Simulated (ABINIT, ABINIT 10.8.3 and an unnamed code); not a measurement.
# SrTiO3 (Tausonite): one GW calculation in two programs

At matched settings, how closely do two programs agree for SrTiO3 (Tausonite)?

Program: ABINIT 10.8.3 and the unnamed code. Level of theory: PBE and many-body steps on it, plane waves. Results are calculated unless marked as measured.

### 1. Set-up

It takes space group Pm-3m (No. 221, cubic). The conventional cell has a = 3.905 Å, b = 3.905 Å, c = 3.905 Å, α = 90.00°, β = 90.00°, γ = 90.00°. Sr has 12 O at 2.76 Å nearest. Ti has 6 O at 1.95 Å nearest. Nearest to O lie 2 Ti at 1.95 Å and 4 Sr at 2.76 Å. Farther neighbours and most contacts between anions are not listed.

The cell and positions come from the Crystallography Open Database and are kept as given unless a step says otherwise.

### 2. Empty states on the mesh, 4×4×4 mesh, 562 bands

This step: ABINIT 10.8.3; DFT, PBE, plane waves, norm-conserving pseudopotentials.

The sums over transitions need many empty states on a uniform mesh; this step solves for them.

run.abi

```
acell 3*1.0 Angstrom
rprim 
  3.905280000000 0.000000000000 0.000000000000
  0.000000000000 3.905280000000 0.000000000000
  0.000000000000 0.000000000000 3.905280000000
ntypat 3
znucl 38 22 8
natom 5
typat 1 2 3 3 3
xred 
  0.500000000000 0.500000000000 0.500000000000
  0.000000000000 0.000000000000 0.000000000000
  0.500000000000 0.000000000000 0.000000000000
  0.000000000000 0.500000000000 0.000000000000
  0.000000000000 0.000000000000 0.500000000000
pp_dirpath "pseudos"
pseudos "Sr.upf, Ti.upf, O.upf"
ecut 38
ngkpt 4 4 4
nshiftk 1
shiftk 0 0 0
kptopt 1
chksymbreak 0
irdden 1
istwfk *1
nband 562
prtvol 0
optdriver 6
gwr_task "HDIAGO"
paral_kgb 0
occopt 1
indata_prefix "in"
outdata_prefix "out"
tmpdata_prefix "tmp"
```

On the command line:

```sh
$ OMP_NUM_THREADS=1 mpirun -n 4 abinit run.abi > log
```

The program printed:

```text
.Version 10.8.3 of ABINIT. v10.8.2 released Aug 2026.

 Symmetries : space group Pm -3 m (#221); Bravais cP (primitive cubic)
[... echo of the input left out ...]
== DATASET  1 ==================================================================
-   mpi_nproc: 4, omp_nthreads: 1 (-1 if OMP is not activated)

--- !DatasetInfo
iteration_state: {dtset: 1, }
dimensions: {natom: 5, nkpt: 10, mband: 562, nsppol: 1, nspinor: 1, nspden: 1, mpw: 4632, }
cutoff_energies: {ecut:  38.0, pawecutdg:  -1.0, }
[...]
Indirect band gap semiconductor
 Fundamental gap:     1.908 (eV)
   VBM:     6.925 (eV) at k: [ 5.0000E-01,  5.0000E-01,  5.0000E-01]
   CBM:     8.833 (eV) at k: [ 0.0000E+00,  0.0000E+00,  0.0000E+00]
 Direct gap:         2.263 (eV) at k: [ 0.0000E+00,  0.0000E+00,  0.0000E+00]

== END DATASET(S) ==============================================================
================================================================================

 -outvars: echo values of variables after computation  --------
           etotal      0.0000000000E+00
            nband         562
             nkpt          10
          spgroup         221
 [... the other variables as echoed above ...]

 Calculation completed.
```

Wall time 3.6 min (4 MPI ranks of Arm Neoverse V2, shared host); peak memory 4.7 GiB; 14 min of CPU time.

Numbers from this step:

* gap: 1.908 eV
* k of the valence top: 0.5, 0.5, 0.5
* k of the conduction bottom: 0, 0, 0
* least direct gap: 2.263 eV
* k points computed: 10
* lowest point of the top converged band, above the valence top: 233.8938 eV

On this mesh the gap is 1.908 eV.

The density comes from a self-consistent run that is not shown.

### 3. Screening, 4×4×4 mesh, 238 bands, screening to 212.2 eV

The RPA dielectric matrix is built and inverted for each q.

This step: RPA screening on PBE, plane waves, norm-conserving pseudopotentials.

run.abi: that of step 2 with these lines changed.

```diff
@@ -23,10 +23,11 @@
 chksymbreak 0
-irdden 1
 istwfk *1
-nband 562
-prtvol 0
-optdriver 6
-gwr_task "HDIAGO"
-paral_kgb 0
 occopt 1
+irdwfk 1
+optdriver 3
+nband 238
+ecuteps 7.8
+inclvkb 2
+awtr 1
+symchi 1
 indata_prefix "in"
```

The program printed:

```text
.Version 10.8.3 of ABINIT. v10.8.2 released Aug 2026.

 Symmetries : space group Pm -3 m (#221); Bravais cP (primitive cubic)
[... echo of the input left out ...]
== DATASET  1 ==================================================================
-   mpi_nproc: 4, omp_nthreads: 1 (-1 if OMP is not activated)

--- !DatasetInfo
iteration_state: {dtset: 1, }
dimensions: {natom: 5, nkpt: 10, mband: 238, nsppol: 1, nspinor: 1, nspden: 1, mpw: 4632, }
cutoff_energies: {ecut:  38.0, pawecutdg:  -1.0, }
electrons: {nelect:   4.00000000E+01, charge:   0.00000000E+00, occopt:   1.00000000E+00, tsmear:   1.00000000E-02, }

 SCREENING: Calculation of the susceptibility and dielectric matrices

 Based on a program developped by R.W. Godby, V. Olevano, G. Onida, and L. Reining.
 Incorporated in ABINIT by V. Olevano, G.-M. Rignanese, and M. Torrent.
.Using double precision arithmetic ; gwpc =  8

[... cell and pseudopotentials left out ...]
--------------------------------------------------------------------------------

 ==== K-mesh for the wavefunctions ====
 Number of points in the irreducible wedge :    10
[... list of points left out ...]
 Together with 48 symmetry operations and time-reversal symmetry
 yields    64 points in the full Brillouin Zone.

 ==== Q-mesh for the screening function ====
 Number of points in the irreducible wedge :    10
[... list of points left out ...]
 Together with 48 symmetry operations and time-reversal symmetry
 yields    64 points in the full Brillouin Zone.

 setmesh: FFT mesh size selected  =    30x   30x   30
          total number of points  =        27000

 vcoul_init : cutoff-mode = AUXILIARY_FUNCTION
 q-points for optical limit:   1
     1)      0.000010    0.000020    0.000030

- screening: taking advantage of time-reversal symmetry
- Maximum band index for partially occupied states nbvw = 20
- Remaining bands to be divided among processors   nbcw = 218
- Number of bands treated by each node ~54

 Number of electrons calculated from density =   40.0000; Expected =   40.0000
 average of density, n =  0.099519
 r_s =    1.3387
 omega_plasma =   30.4305 [eV]

 calculating chi0 at frequencies [eV] :
  1    0.000000E+00    0.000000E+00
  2    0.000000E+00    3.043050E+01

--------------------------------------------------------------------------------
  q-point number  1        q = ( 0.000000, 0.000000, 0.000000) [r.l.u.]
--------------------------------------------------------------------------------
[... chi0 elements left out ...]
 For q-point:  0.000010 0.000020 0.000030
  dielectric constant =   6.3893
  dielectric constant without local fields =   6.7766

  Average fulfillment of the sum rule on Im[epsilon] for q-point    1 :     78.78  [%]
[... wings left out ...]
  q-point number  2        q = ( 0.250000, 0.000000, 0.000000) [r.l.u.]
--------------------------------------------------------------------------------
[... chi0 elements left out ...]
  Average fulfillment of the sum rule on Im[epsilon] for q-point    2 :     85.50  [%]

 [... 8 further q-points ...]
```

It took 4.2 min on 4 MPI ranks; peak memory 1.9 GiB.

Numbers from this step:

- ε∞ with local fields, on this mesh, along the program's q direction: 6.389
- the same without local fields: 6.777
- plasma frequency: 30.43 eV
- plane waves in the screening matrix: 437

Local fields lower ε∞ by 6 %. On a Γ-centred mesh this coarse the value itself is usually too large, while a short band sum pulls it down.

### 4. ABINIT, norm-conserving, Godby-Needs plasmon pole

The self-energy is evaluated for the states that the input lists, and the levels follow from it, in one-shot runs by the linearised quasiparticle equation.

This step: G0W0 on PBE, plane waves, norm-conserving pseudopotentials.

run.abi: that of step 3 with these lines changed.

```diff
@@ -26,8 +26,17 @@
 irdwfk 1
-optdriver 3
+optdriver 4
 nband 238
+gwcalctyp 0
+ecutsigx 38
+symsigma 1
+nkptgw 2
+kptgw 
+  0.5000000000 0.5000000000 0.5000000000
+  0.0000000000 0.0000000000 0.0000000000
+bdgw 
+  18 23
+  18 23
 ecuteps 7.8
-inclvkb 2
-awtr 1
-symchi 1
+irdscr 1
+ppmodel 1
 indata_prefix "in"
```

The program printed:

```text
.Version 10.8.3 of ABINIT. v10.8.2 released Aug 2026.

 Symmetries : space group Pm -3 m (#221); Bravais cP (primitive cubic)
[... echo of the input left out ...]
== DATASET  1 ==================================================================
-   mpi_nproc: 4, omp_nthreads: 1 (-1 if OMP is not activated)

--- !DatasetInfo
iteration_state: {dtset: 1, }
dimensions: {natom: 5, nkpt: 10, mband: 238, nsppol: 1, nspinor: 1, nspden: 1, mpw: 4632, }
cutoff_energies: {ecut:  38.0, pawecutdg:  -1.0, }
electrons: {nelect:   4.00000000E+01, charge:   0.00000000E+00, occopt:   1.00000000E+00, tsmear:   1.00000000E-02, }

 SIGMA: Calculation of the GW corrections

 Based on a program developped by R.W. Godby, V. Olevano, G. Onida, and L. Reining.
 Incorporated in ABINIT by V. Olevano, G.-M. Rignanese, and M. Torrent.
.Using double precision arithmetic ; gwpc =  8

[... cell and pseudopotentials left out ...]
--------------------------------------------------------------------------------

 ==== K-mesh for the wavefunctions ====
 Number of points in the irreducible wedge :    10
[... list of points left out ...]
 Together with 48 symmetry operations and time-reversal symmetry
 yields    64 points in the full Brillouin Zone.

 ==== Q-mesh for screening function ====
 Number of points in the irreducible wedge :    10
[... list of points left out ...]
 Together with 48 symmetry operations and time-reversal symmetry
 yields    64 points in the full Brillouin Zone.

 vcoul_init : cutoff-mode = AUXILIARY_FUNCTION
 q-points for optical limit:   1
     1)      0.000010    0.000020    0.000030
 setmesh: FFT mesh size selected  =    45x   45x   45
          total number of points  =        91125

 Number of electrons calculated from density =   40.0000; Expected =   40.0000
 average of density, n =  0.099519
 r_s =    1.3387
 omega_plasma =   30.4305 [eV]

 === KS Band Gaps ===
  >>>> For spin  1
   Minimum direct gap =   2.2628 [eV], located at k-point      :   0.0000  0.0000  0.0000
   Fundamental gap    =   1.9077 [eV], Top of valence bands at :   0.5000  0.5000  0.5000
                                       Bottom of conduction at :   0.0000  0.0000  0.0000
 SIGMA fundamental parameters:
 PLASMON POLE MODEL  1
 number of plane-waves for SigmaX                 4457
 number of plane-waves for SigmaC and W            437
 number of plane-waves for wavefunctions          4457
 number of bands                                   238
 number of independent spin polarizations            1
 number of spinorial components                      1
 number of k-points in IBZ                          10
 number of q-points in IBZ                          10
 number of symmetry operations                      48
 number of k-points in BZ                           64
 number of q-points in BZ                           64
 number of frequencies for dSigma/dE                 9
 frequency step for dSigma/dE [eV]                0.25
 number of omega for Sigma on real axis              0
 max omega for Sigma on real axis  [eV]           0.00
 zcut for avoiding poles [eV]                     0.10

 EPSILON^-1 parameters (SCR file):
 dimension of the eps^-1 matrix on file            437
 dimension of the eps^-1 matrix used               437
 number of plane-waves for wavefunctions          4457
 number of bands                                   238
 number of q-points in IBZ                          10
 number of frequencies                               2
 number of real frequencies                          1
 number of imag frequencies                          1

 matrix elements of self-energy operator (all in [eV])

 Perturbative Calculation

--- !SelfEnergy_ee
iteration_state: {dtset: 1, }
kpoint     : [   0.500,    0.500,    0.500, ]
spin       : 1
KS_gap     :    4.517
QP_gap     :    6.373
Delta_QP_KS:    1.856
data: !SigmaeeData |
     Band     E0 <VxcDFT>   SigX SigC(E0)      Z dSigC/dE  Sig(E)    E-E0       E
       18   6.925 -20.195 -25.189   4.661   0.766  -0.306 -20.450  -0.255   6.670
       19   6.925 -20.195 -25.189   4.661   0.766  -0.306 -20.450  -0.255   6.670
       20   6.925 -20.195 -25.189   4.661   0.766  -0.306 -20.450  -0.255   6.670
       21  11.442 -21.983 -12.959  -6.859   0.739  -0.353 -20.382   1.601  13.043
       22  11.442 -21.983 -12.959  -6.859   0.739  -0.353 -20.382   1.601  13.043
       23  11.442 -21.983 -12.959  -6.859   0.739  -0.353 -20.382   1.601  13.043

--- !SelfEnergy_ee
iteration_state: {dtset: 1, }
kpoint     : [   0.000,    0.000,    0.000, ]
spin       : 1
KS_gap     :    2.263
QP_gap     :    3.854
Delta_QP_KS:    1.591
data: !SigmaeeData |
     Band     E0 <VxcDFT>   SigX SigC(E0)      Z dSigC/dE  Sig(E)    E-E0       E
[...]
21   8.833 -18.883 -11.450  -5.747   0.780  -0.282 -17.568   1.315  10.148
       22   8.833 -18.883 -11.450  -5.747   0.780  -0.282 -17.568   1.315  10.148
       23   8.833 -18.883 -11.450  -5.747   0.780  -0.282 -17.568   1.315  10.148

== END DATASET(S) ==============================================================
================================================================================

 -outvars: echo values of variables after computation  --------
           etotal      0.0000000000E+00
            nband         238
             nkpt          10
          spgroup         221
 [... the other variables as echoed above ...]

 Calculation completed.
```

It took 56 s on 4 MPI ranks; peak memory 2 GiB.

This step gave:

* G0W0 gap on the points computed: 3.478 eV
* starting gap on the mesh: 1.908 eV
* k of the valence top: 0.5, 0.5, 0.5
* k of the conduction bottom: 0, 0, 0
* Z at the valence top: 0.766
* Z at the conduction bottom: 0.78
* least direct G0W0 gap on the computed points: 3.854 eV

The gap on the mesh goes from 1.91 eV to 3.48 eV, a correction of +1.57 eV.

### 5. Screening, 4×4×4 mesh, 238 bands, screening to 212.2 eV

This step: RPA screening on PBE, plane waves, norm-conserving pseudopotentials.

run.abi: that of step 4 with these lines changed.

```diff
@@ -26,17 +26,13 @@
 irdwfk 1
-optdriver 4
+optdriver 3
 nband 238
-gwcalctyp 0
-ecutsigx 38
-symsigma 1
-nkptgw 2
-kptgw 
-  0.5000000000 0.5000000000 0.5000000000
-  0.0000000000 0.0000000000 0.0000000000
-bdgw 
-  18 23
-  18 23
 ecuteps 7.8
-irdscr 1
-ppmodel 1
+inclvkb 2
+awtr 1
+symchi 1
+gwcalctyp 2
+nfreqre 16
+freqremax 40 eV
+nfreqim 8
+spmeth 0
 indata_prefix "in"
```

The program printed:

```text
.Version 10.8.3 of ABINIT. v10.8.2 released Aug 2026.

 Symmetries : space group Pm -3 m (#221); Bravais cP (primitive cubic)
[... echo of the input left out ...]
== DATASET  1 ==================================================================
-   mpi_nproc: 4, omp_nthreads: 1 (-1 if OMP is not activated)

--- !DatasetInfo
iteration_state: {dtset: 1, }
dimensions: {natom: 5, nkpt: 10, mband: 238, nsppol: 1, nspinor: 1, nspden: 1, mpw: 4632, }
cutoff_energies: {ecut:  38.0, pawecutdg:  -1.0, }
electrons: {nelect:   4.00000000E+01, charge:   0.00000000E+00, occopt:   1.00000000E+00, tsmear:   1.00000000E-02, }

 SCREENING: Calculation of the susceptibility and dielectric matrices

 Based on a program developped by R.W. Godby, V. Olevano, G. Onida, and L. Reining.
 Incorporated in ABINIT by V. Olevano, G.-M. Rignanese, and M. Torrent.
.Using double precision arithmetic ; gwpc =  8

[... cell and pseudopotentials left out ...]
--------------------------------------------------------------------------------

 ==== K-mesh for the wavefunctions ====
 Number of points in the irreducible wedge :    10
[... list of points left out ...]
 Together with 48 symmetry operations and time-reversal symmetry
 yields    64 points in the full Brillouin Zone.

 ==== Q-mesh for the screening function ====
 Number of points in the irreducible wedge :    10
[... list of points left out ...]
 Together with 48 symmetry operations and time-reversal symmetry
 yields    64 points in the full Brillouin Zone.

 setmesh: FFT mesh size selected  =    30x   30x   30
          total number of points  =        27000

 vcoul_init : cutoff-mode = AUXILIARY_FUNCTION
 q-points for optical limit:   1
     1)      0.000010    0.000020    0.000030

- screening: taking advantage of time-reversal symmetry
- Maximum band index for partially occupied states nbvw = 20
- Remaining bands to be divided among processors   nbcw = 218
- Number of bands treated by each node ~54

 Number of electrons calculated from density =   40.0000; Expected =   40.0000
 average of density, n =  0.099519
 r_s =    1.3387
 omega_plasma =   30.4305 [eV]

 calculating chi0 at frequencies [eV] :
  1    0.000000E+00    0.000000E+00
  2    2.666667E+00    0.000000E+00
  3    5.333333E+00    0.000000E+00
[...]
23    0.000000E+00    7.750118E+01
 24    0.000000E+00    1.091225E+02

--------------------------------------------------------------------------------
  q-point number  1        q = ( 0.000000, 0.000000, 0.000000) [r.l.u.]
--------------------------------------------------------------------------------
[... chi0 elements left out ...]
  [... further frequencies ...]

 No. of calculated frequencies >  15, stop printing
 For q-point:  0.000010 0.000020 0.000030
  dielectric constant =   6.3893
  dielectric constant without local fields =   6.7766

  Average fulfillment of the sum rule on Im[epsilon] for q-point    1 :     78.78  [%]
[... wings left out ...]
  q-point number  2        q = ( 0.250000, 0.000000, 0.000000) [r.l.u.]
--------------------------------------------------------------------------------
[... chi0 elements left out ...]
  [... further frequencies ...]

 No. of calculated frequencies >  15, stop printing
  Average fulfillment of the sum rule on Im[epsilon] for q-point    2 :     85.50  [%]

 [... 8 further q-points ...]
```

Run time: 40 min. Hardware: 4 MPI ranks; peak memory 2.1 GiB.

This step gave:

- ε∞ with local fields, on this mesh, along the program's q direction: 6.389
- the same without local fields: 6.777
- plasma frequency: 30.43 eV
- plane waves in the screening matrix: 437

(Continued in part 2 of 2.)

[Paths, hosts, dates, memory and timing lines, banners, echoed tables and standing remarks are left out of the program output.]

[Logs are printed without paths, hosts, clocks, repeated set-up lines and the standing remarks that a program may print on its own settings, such as how far it seeks lower states.]

[Runs of the session that timed out or met a known fault of the program may be left out.]

[Hosts, paths, dates, database ids (printed as entryN), source tags and the programs' standing remarks are cut or masked in the printed files.]

[G0W0 gaps are taken among the corrected bands and points alone; a level outside them can change the order at an edge.]

[Where the unnamed code stands beside ABINIT at settings called matched, ABINIT's density can come from a denser mesh and the files from another edition; pairs whose starting gaps differed by over 0.03 eV were left out, so agreement reads better than it is.]
